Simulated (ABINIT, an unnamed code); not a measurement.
# KF (Carobbiite): elastic constants by linear response, part 3 of 3

Wanted: the second derivatives of the energy of KF (Carobbiite) by strain, field and displacement.

ABINIT 10.8.3; DFT LDA, scalar-relativistic, plane waves, PseudoDojo norm-conserving pseudopotentials.

So far. Step 6 (Zone-centre response): The acoustic modes at Γ come out as far as 0.6 cm⁻¹ from zero, where they should vanish, a small numerical error; the Born charges miss their sum rule by 1.0e-5 e, which is good. Step 7 (Zone-centre analysis): The rule moves no optical mode by more than 0.1 cm⁻¹.

## (8) Finite strains in the unnamed code

Finite strains of the cell give the same constants by another road.

This step: DFT LDA, scalar-relativistic, plane waves, PseudoDojo norm-conserving pseudopotentials (unnamed code).

Contents of input.yaml:

```yaml
crystal:
  lattice:
    - [-2.5791384712, 0.0, 2.5791384712]
    - [0.0, 2.5791384712, 2.5791384712]
    - [-2.5791384712, 2.5791384712, 0.0]
  atoms:
    - { symbol: K, position: [0.0, 0.0, 0.0] }
    - { symbol: F, position: [0.5, 0.5, 0.5] }
kpoints:
  mp_grid: { grid: [8, 8, 8] }
hamiltonian:
  xc: lda
  pseudopotentials: { kind: nc, accuracy: standard }
scf:
  occupations: { method: fixed }
output:
  forces: true
  stress: true
  eigenvalues: true
basis:
  ecutwfc: 1142.878
elastic:
  mode: relaxed_ion
```

Run with:

```console
dft run input.yaml --threads 2 --pin off --max-ram 4096MiB --backend cpu --events-out ev --progress --plain --runs-dir out
```

What it wrote:

```text
Warning: basis.ecutwfc = 1142.878 eV is below the records' recommended 1142.878222 eV, and the density's cutoff is lower with it unless basis.ecutrho_ratio is high enough to keep the records' density cutoff: compare with a run at a higher cutoff
Engine: dft, aarch64-unknown-linux-gnu
Pseudopotentials: kind: nc
Pseudopotential: K, nc, valence charge 9, recommended cutoff 979.609905 eV (normal), K.nc.paw (PseudoDojo's, or run here from an input of PseudoDojo's; its table is named by hamiltonian.pseudopotentials.accuracy)
Pseudopotential: F, nc, valence charge 7, recommended cutoff 1142.878222 eV (normal), F.nc.paw (PseudoDojo's, or run here from an input of PseudoDojo's; its table is named by hamiltonian.pseudopotentials.accuracy)
Functional definition: SPW92
  exchange = slater_x
  correlation = pw_c
Crystal: 2 atoms, lattice volume = 34.313 Å³
Basis set: ecut = 1142.878 eV, 2975 PW (Γ)
Bands: 12, of which v1, the nominal top of the filled ones, is band 8 counted from 1 (7 counted from 0)
Symmetry: 48 space group operations
Space group: Fm-3m (ITA 225), of the structure as read, at distance tolerance 3.2e-5 Å
k-points: 29 of 512
Non-local potential: K, projectors of the file, l = 0: 2, l = 1: 2, l = 2: 2
Non-local potential: F, projectors of the file, l = 0: 2, l = 1: 2, l = 2: 1
Initial density: superposition of atomic densities (chi_scale 0.1, normalization cell, long waves kept (reshape's long-wave potential 0.00 eV rms))
Initial wavefunctions: pseudopotential atomic-orbital guess
Functional: x = slater, c = lda
SCF iter   1: F=—  HF=-1489.415908 eV  |F-HF|=—  |Δ(HF+E_count)|=         —  Δρ=2.05e-1  dr2=1.24e1  ethr=3.10e-3  ⟨swp⟩=6.2  Hψ=2195  notcnv=0  defer=50
preconditioner: auto → none  [insulator: Δε(μ)=2.894 eV  Ē_g=16.129 eV  n_scr=8 (ndim 8)  ℏωp=23.7 eV  f_vac=0.000  ε∞_Penn≈3.2]
SCF iter   2: F=—  HF=-1487.775060 eV  |F-HF|=—  |Δ(HF+E_count)|=    1.64e0  Δρ=1.52e-1  dr2=5.08e0  ethr=3.10e-3  ⟨swp⟩=4.6  Hψ=1358  notcnv=0  defer=55
SCF iter   3: F=—  HF=-1486.222341 eV  |F-HF|=—  |Δ(HF+E_count)|=    1.55e0  Δρ=2.20e-2  dr2=1.42e-1  ethr=3.10e-3  ⟨swp⟩=3.0  Hψ=696  notcnv=0  defer=55
SCF iter   4: F=—  HF=-1486.196314 eV  |F-HF|=—  |Δ(HF+E_count)|=   2.60e-2  Δρ=1.00e-2  dr2=2.43e-2  ethr=8.85e-4  ⟨swp⟩=2.0  Hψ=848  notcnv=0  defer=55
SCF iter   5: F=—  HF=-1486.190040 eV  |F-HF|=—  |Δ(HF+E_count)|=   6.27e-3  Δρ=8.98e-4  dr2=2.47e-4  ethr=1.52e-4  ⟨swp⟩=2.1  Hψ=519  notcnv=0  defer=56
SCF iter   6: F=—  HF=-1486.190107 eV  |F-HF|=—  |Δ(HF+E_count)|=   6.65e-5  Δρ=1.86e-4  dr2=6.49e-6  ethr=1.54e-6  ⟨swp⟩=2.1  Hψ=613  notcnv=0  defer=56
SCF iter   7: F=—  HF=-1486.190114 eV  |F-HF|=—  |Δ(HF+E_count)|=   7.30e-6  Δρ=1.23e-4  dr2=4.73e-6  ethr=4.06e-8  ⟨swp⟩=2.0  Hψ=567  notcnv=0  defer=53
SCF iter   8: F=—  HF=-1486.190116 eV  |F-HF|=—  |Δ(HF+E_count)|=   1.50e-6  Δρ=1.23e-5  dr2=5.73e-8  ethr=2.96e-8  ⟨swp⟩=2.0  Hψ=431  notcnv=0  defer=40
SCF iter   9: F=—  HF=-1486.190161 eV  |F-HF|=—  |Δ(HF+E_count)|=   4.58e-5  Δρ=4.32e-6  dr2=5.31e-9  ethr=3.58e-10  ⟨swp⟩=2.1  Hψ=547  notcnv=0  defer=26
SCF iter  10: F=—  HF=-1486.190161 eV  |F-HF|=—  |Δ(HF+E_count)|=   1.38e-9  Δρ=3.03e-7  dr2=1.67e-11  ethr=3.32e-11  ⟨swp⟩=2.1  Hψ=441  notcnv=0  defer=26
[...]
SCF 1 converged in 13 iterations: F = -1486.190161 eV  dr2 = 3.38e-15
Crystal: 2 atoms, lattice volume = 34.175 Å³
Symmetry: 16 space group operations
k-points: 59 of 512
Initial density: handed on by an earlier stage of this run
Initial wavefunctions: those handed on with the density
[...]
preconditioner: auto → none  [insulator: Δε(μ)=6.404 eV  Ē_g=19.982 eV  n_scr=8 (ndim 8)  ℏωp=25.4 eV  f_vac=0.079  ε∞_Penn≈2.6]
[...]
SCF 2 converged in 7 iterations: F = -1486.189990 eV  dr2 = 3.82e-14
Crystal: 2 atoms, lattice volume = 34.450 Å³
Basis set: ecut = 1142.878 eV, 3007 PW (Γ)
[...]
preconditioner: auto → none  [insulator: Δε(μ)=6.369 eV  Ē_g=19.955 eV  n_scr=8 (ndim 8)  ℏωp=25.3 eV  f_vac=0.080  ε∞_Penn≈2.6]
[...]
SCF 3 converged in 6 iterations: F = -1486.190000 eV  dr2 = 4.73e-15
Crystal: 2 atoms, lattice volume = 34.381 Å³
[...]
preconditioner: auto → none  [insulator: Δε(μ)=6.382 eV  Ē_g=19.963 eV  n_scr=8 (ndim 8)  ℏωp=25.3 eV  f_vac=0.080  ε∞_Penn≈2.6]
[...]
SCF 4 converged in 4 iterations: F = -1486.190120 eV  dr2 = 5.22e-16
Crystal: 2 atoms, lattice volume = 34.244 Å³
[...]
preconditioner: auto → none  [insulator: Δε(μ)=6.404 eV  Ē_g=19.978 eV  n_scr=8 (ndim 8)  ℏωp=25.4 eV  f_vac=0.079  ε∞_Penn≈2.6]
[...]
SCF 5 converged in 4 iterations: F = -1486.190118 eV  dr2 = 4.85e-16
Crystal: 2 atoms, lattice volume = 34.312 Å³
Symmetry: 8 space group operations
k-points: 95 of 512
[...]
preconditioner: auto → none  [insulator: Δε(μ)=6.393 eV  Ē_g=19.970 eV  n_scr=8 (ndim 8)  ℏωp=25.4 eV  f_vac=0.080  ε∞_Penn≈2.6]
[...]
SCF 6 converged in 7 iterations: F = -1486.190137 eV  dr2 = 5.90e-14
[...]
preconditioner: auto → none  [insulator: Δε(μ)=6.394 eV  Ē_g=19.970 eV  n_scr=8 (ndim 8)  ℏωp=25.4 eV  f_vac=0.080  ε∞_Penn≈2.6]
[...]
SCF iter   4: F=—  HF=-1486.190137 eV  |F-HF|=—  |Δ(HF+E_count)|=  8.19e-12  Δρ=8.99e-8  dr2=8.05e-13  ethr=2.00e-13 (applied; sched 1.00e-12)  ⟨swp⟩=2.0  Hψ=1416  notcnv=0  defer=113
SCF iter   5: F=-1486.190137 eV  HF=-1486.190137 eV  |F-HF|=6.82e-13  |Δ(HF+E_count)|=  2.27e-13  Δρ=1.05e-8  dr2=1.16e-14  ethr=1.00e-12  ⟨swp⟩=5.8  Hψ=4673  notcnv=0
SCF 7 converged in 5 iterations: F = -1486.190137 eV  dr2 = 1.16e-14
SCF iter   1: F=—  HF=-1486.190155 eV  |F-HF|=—  |Δ(HF+E_count)|=         —  Δρ=3.16e-7  dr2=1.56e-12  ethr=1.00e-12  ⟨swp⟩=7.4  Hψ=8169  notcnv=0  defer=154
preconditioner: auto → none  [insulator: Δε(μ)=6.395 eV  Ē_g=19.971 eV  n_scr=8 (ndim 8)  ℏωp=25.4 eV  f_vac=0.080  ε∞_Penn≈2.6]
SCF iter   2: F=—  HF=-1486.190155 eV  |F-HF|=—  |Δ(HF+E_count)|=  2.27e-12  Δρ=1.60e-7  dr2=4.02e-13  ethr=9.73e-15 (applied; sched 1.00e-12)  ⟨swp⟩=2.2  Hψ=2499  notcnv=0  defer=154
SCF iter   3: F=—  HF=-1486.190155 eV  |F-HF|=—  |Δ(HF+E_count)|=    0.00e0  Δρ=3.92e-8  dr2=3.10e-13  ethr=2.51e-15 (applied; sched 1.00e-12)  ⟨swp⟩=2.0  Hψ=1729  notcnv=0  defer=154
SCF iter   4: F=-1486.190155 eV  HF=-1486.190155 eV  |F-HF|=4.55e-13  |Δ(HF+E_count)|=  2.27e-13  Δρ=2.72e-9  dr2=2.77e-16  ethr=1.00e-12  ⟨swp⟩=3.8  Hψ=4862  notcnv=0
SCF 8 converged in 4 iterations: F = -1486.190155 eV  dr2 = 2.77e-16
SCF iter   1: F=—  HF=-1486.190155 eV  |F-HF|=—  |Δ(HF+E_count)|=         —  Δρ=3.17e-7  dr2=1.61e-12  ethr=1.00e-12  ⟨swp⟩=7.8  Hψ=8612  notcnv=0  defer=172
preconditioner: auto → none  [insulator: Δε(μ)=6.395 eV  Ē_g=19.970 eV  n_scr=8 (ndim 8)  ℏωp=25.4 eV  f_vac=0.080  ε∞_Penn≈2.6]
SCF iter   2: F=—  HF=-1486.190155 eV  |F-HF|=—  |Δ(HF+E_count)|=  2.50e-12  Δρ=1.61e-7  dr2=4.39e-13  ethr=1.01e-14 (applied; sched 1.00e-12)  ⟨swp⟩=2.2  Hψ=2486  notcnv=0  defer=172
SCF iter   3: F=—  HF=-1486.190155 eV  |F-HF|=—  |Δ(HF+E_count)|=  2.27e-13  Δρ=4.59e-8  dr2=3.67e-13  ethr=2.74e-15 (applied; sched 1.00e-12)  ⟨swp⟩=2.0  Hψ=1805  notcnv=0  defer=172
SCF iter   4: F=-1486.190155 eV  HF=-1486.190155 eV  |F-HF|=4.55e-13  |Δ(HF+E_count)|=  2.27e-13  Δρ=2.63e-9  dr2=4.56e-16  ethr=1.00e-12  ⟨swp⟩=3.8  Hψ=4888  notcnv=0
SCF 9 converged in 4 iterations: F = -1486.190155 eV  dr2 = 4.56e-16
SCF converged after 13 iterations
Free energy (F): -1486.190161 eV
Harris-Foulkes:  -1486.190161 eV  (|F-HF|=4.55e-13)
Internal energy: -1486.190161 eV  (E = F + TS)
E sigma→0 (E₀):  -1486.190161 eV
Fermi energy:    1.882440 eV
--- Per-component energies (eV) ---
  E_band       = -113.011939
  E_kinetic    = 720.880244
  E_local      = -1269.523826  (includes V_loc(G=0)·N_el)
  E_nonlocal   = 43.262285
  E_hartree    = 360.871118
  E_xc         = -318.100473
  E_vxc        = -329.372877  (∫ρ·V_xc dr)
  E_ewald      = -1023.579509
  E_smearing   = -0.000000  (= −TS)
  E_closure    = -0.000000  (closes the sum)
  Σ components = -1486.190161   (vs F -1486.190161, Δ=0.00e0)
--- Forces (eV/Å), atoms counted from 1 ---
  atom   1  K      0.00000000     0.00000000    -0.00000000
  atom   2  F     -0.00000000    -0.00000000     0.00000000
  max |Σ_I F_I| component: 1.33e-28 eV/Å
--- Stress (GPa, compression-positive) ---
        0.002169       0.000000       0.000000
        0.000000       0.002169      -0.000000
       -0.000000      -0.000000       0.002169
  P = ⅓ Tr σ = 0.0022 GPa (0.022 kbar)
--- Band table (eV; the first three rows and the last of 29) ---
  k-point 0: bands = [... 4 lower, -6.8458, 1.8824, 1.8824, 1.8824, 8.2781, 12.7007, 12.7007, 12.7007]
  k-point 1: bands = [... 4 lower, -6.8524, 1.7087, 1.8109, 1.8109, 8.7597, 12.4128, 12.9386, 12.9386]
  k-point 2: bands = [... 4 lower, -6.8681, 1.3449, 1.6429, 1.6429, 9.9196, 12.0646, 13.5369, 13.5369]
  k-point 28: bands = [... 4 lower, -6.9501, 1.3676, 1.7678, 1.7678, 11.6996, 11.6996, 13.5730, 15.8944]
--- Elastic constants: 2 strain directions × 4 members + reference (group order 48) ---
  dense FFT box of the reference and of every strained cell: 45×45×45
  strains applied: 11, 23; error gains: componentwise 1.00 (the most a stress slope's error grows in a printed constant), spectral 1.73 (1 for all six strains in a standard setting)
  C = ∂σ_k/∂η_j (tension-positive GPa; Voigt order 11 22 33 23 13 12):
        96.721     17.438     17.438     -0.000      0.000     -0.000
        17.438     96.721     17.438      0.000      0.000     -0.000
        17.438     17.438     96.721     -0.000      0.000     -0.000
         0.000      0.000      0.000     13.577      0.000     -0.000
        -0.000     -0.000     -0.000     -0.000     13.577      0.000
         0.000     -0.000      0.000     -0.000      0.000     13.577
  reference stress σ⁰ (GPa):     -0.002     -0.002     -0.002      0.000     -0.000     -0.000
  C* (energy form; C + prestress term) asymmetry max|C*_kj − C*_jk| = 7.105e-15 GPa — a small one proves nothing (zero by symmetry where the batch's group is 432, −43m or m−3m); a large one is finite-difference/SCF noise where every solve meets its electron count
  moduli (Voigt/Reuss/Hill, GPa): K = 43.87/43.87/43.87   G = 24.00/18.42/21.21   E = 54.80   ν = 0.292
  mechanically stable: yes (min eigenvalue of sym C = 13.58 GPa)
  strain η (Voigt 11):  stress-route row diagonal C_11 = 96.72 GPa, energy-path curvature d²(F+E_count+ΔE)/dδ²/Ω₀ = 96.71 GPa
    cells at ±δ against ±2δ: C11 96.73 and 96.75 GPa, apart by 0.03 % of the column's largest entry
         δ    σ_11 (GPa)             F (eV)   n_scf  n_hpsi   n_pw
    -4.000e-3      -0.4000       -1486.1899899       7   15077   3024   relax 0 steps, max|allowed force component| 6.31e-30 eV/Å
    -2.000e-3      -0.1983       -1486.1901178       4   12138   3028   relax 0 steps, max|allowed force component| 6.41e-30 eV/Å
     2.000e-3       0.1886       -1486.1901205       4   11822   3032   relax 0 steps, max|allowed force component| 1.25e-29 eV/Å
     4.000e-3       0.3741       -1486.1900000       6   12825   3036   relax 0 steps, max|allowed force component| 1.34e-29 eV/Å
  strain η (Voigt 23):  stress-route row diagonal C_44 = 13.58 GPa, energy-path curvature d²(F+E_count+ΔE)/dδ²/Ω₀ = 13.57 GPa
    cells at ±δ against ±2δ: C44 13.58 and 13.57 GPa, apart by 0.02 % of the column's largest entry
         δ    σ_23 (GPa)             F (eV)   n_scf  n_hpsi   n_pw
    -4.000e-3      -0.0543       -1486.1901374       7   22968   3028   relax 0 steps, max|allowed force component| 5.17e-29 eV/Å
    -2.000e-3      -0.0272       -1486.1901548       4   19407   3028   relax 0 steps, max|allowed force component| 3.82e-29 eV/Å
     2.000e-3       0.0272       -1486.1901548       4   18873   3028   relax 0 steps, max|allowed force component| 1.29e-28 eV/Å
     4.000e-3       0.0543       -1486.1901374       5   18945   3028   relax 0 steps, max|allowed force component| 1.04e-28 eV/Å
```

Wall time 19 s (2 threads of Arm Neoverse V2, shared host); peak memory 0.41 GiB; 37 s of CPU time.

This step gave:

```
pressure : 0.002169 GPa
```

The Voigt bulk modulus by finite strains is 43.87 GPa.

## (9) The two compared

The two runs side by side. Further quantities:

```
 quantity  ABINIT  unnamed
C11 (GPa)   96.71   96.72
C12 (GPa)   17.44   17.44
C13 (GPa)   17.44   17.44
C22 (GPa)   96.71   96.72
C23 (GPa)   17.44   17.44
C33 (GPa)   96.71   96.72
C44 (GPa)   13.57   13.58
C55 (GPa)   13.57   13.58
C66 (GPa)   13.57   13.58
```

## (10) Outcome

```json
{"space group after relaxation": "Fm-3m", "volume per atom": "17.2 Å³", "highest optical zone-centre mode (no LO-TO term)": "211.0 cm⁻¹", "highest mode moved by the LO-TO term": "339.7 cm⁻¹", "mean high-frequency dielectric constant": "2.10", "largest Born charge in size (third of the trace)": "1.15 e", "mean static dielectric constant": "5.43", "C11, C33, C44, C12 (relaxed ions)": "96.71, 96.71, 13.57, 17.44 GPa", "imaginary optical modes at the zone centre (no q mesh in this session)": "none"}
```

What this shows: KF (Carobbiite) has a bulk modulus of 43.86 GPa (Voigt mean, relaxed ions). With an inversion centre the piezoelectric tensor vanishes by symmetry. At the LDA level the optical modes of KF (Carobbiite) at the zone centre (no LO-TO term) lie at 211 cm⁻¹. Along the directions run, the highest mode that the macroscopic field moves lies at 340 cm⁻¹. Lattice motion raises the mean dielectric constant from 2.095 to 5.433. Clamped and relaxed constants agree within 0.5 GPa. Strain response and finite strains agree within 0.0 % of the largest constant. The Born charge of K is 1.151 e against a formal charge of +1, somewhat above it. The Lyddane-Sachs-Teller relation holds: (ωLO/ωTO)² is 2.59 and ε₀/ε∞ is 2.59. These are harmonic frequencies at zero temperature: anharmonic shifts and linewidths and thermal expansion are left out. The relaxed cell is 10 % smaller in volume than the measured one, and all results belong to that cell.

[Host names and launcher messages were left out of these logs when they were recorded.]

[Logs are printed without paths, hosts, clocks, repeated set-up lines and the standing remarks that a program may print on its own settings, such as how far it seeks lower states.]

[Hosts, paths, dates, database ids (printed as entryN), source tags and the programs' standing remarks are cut or masked in the printed files.]
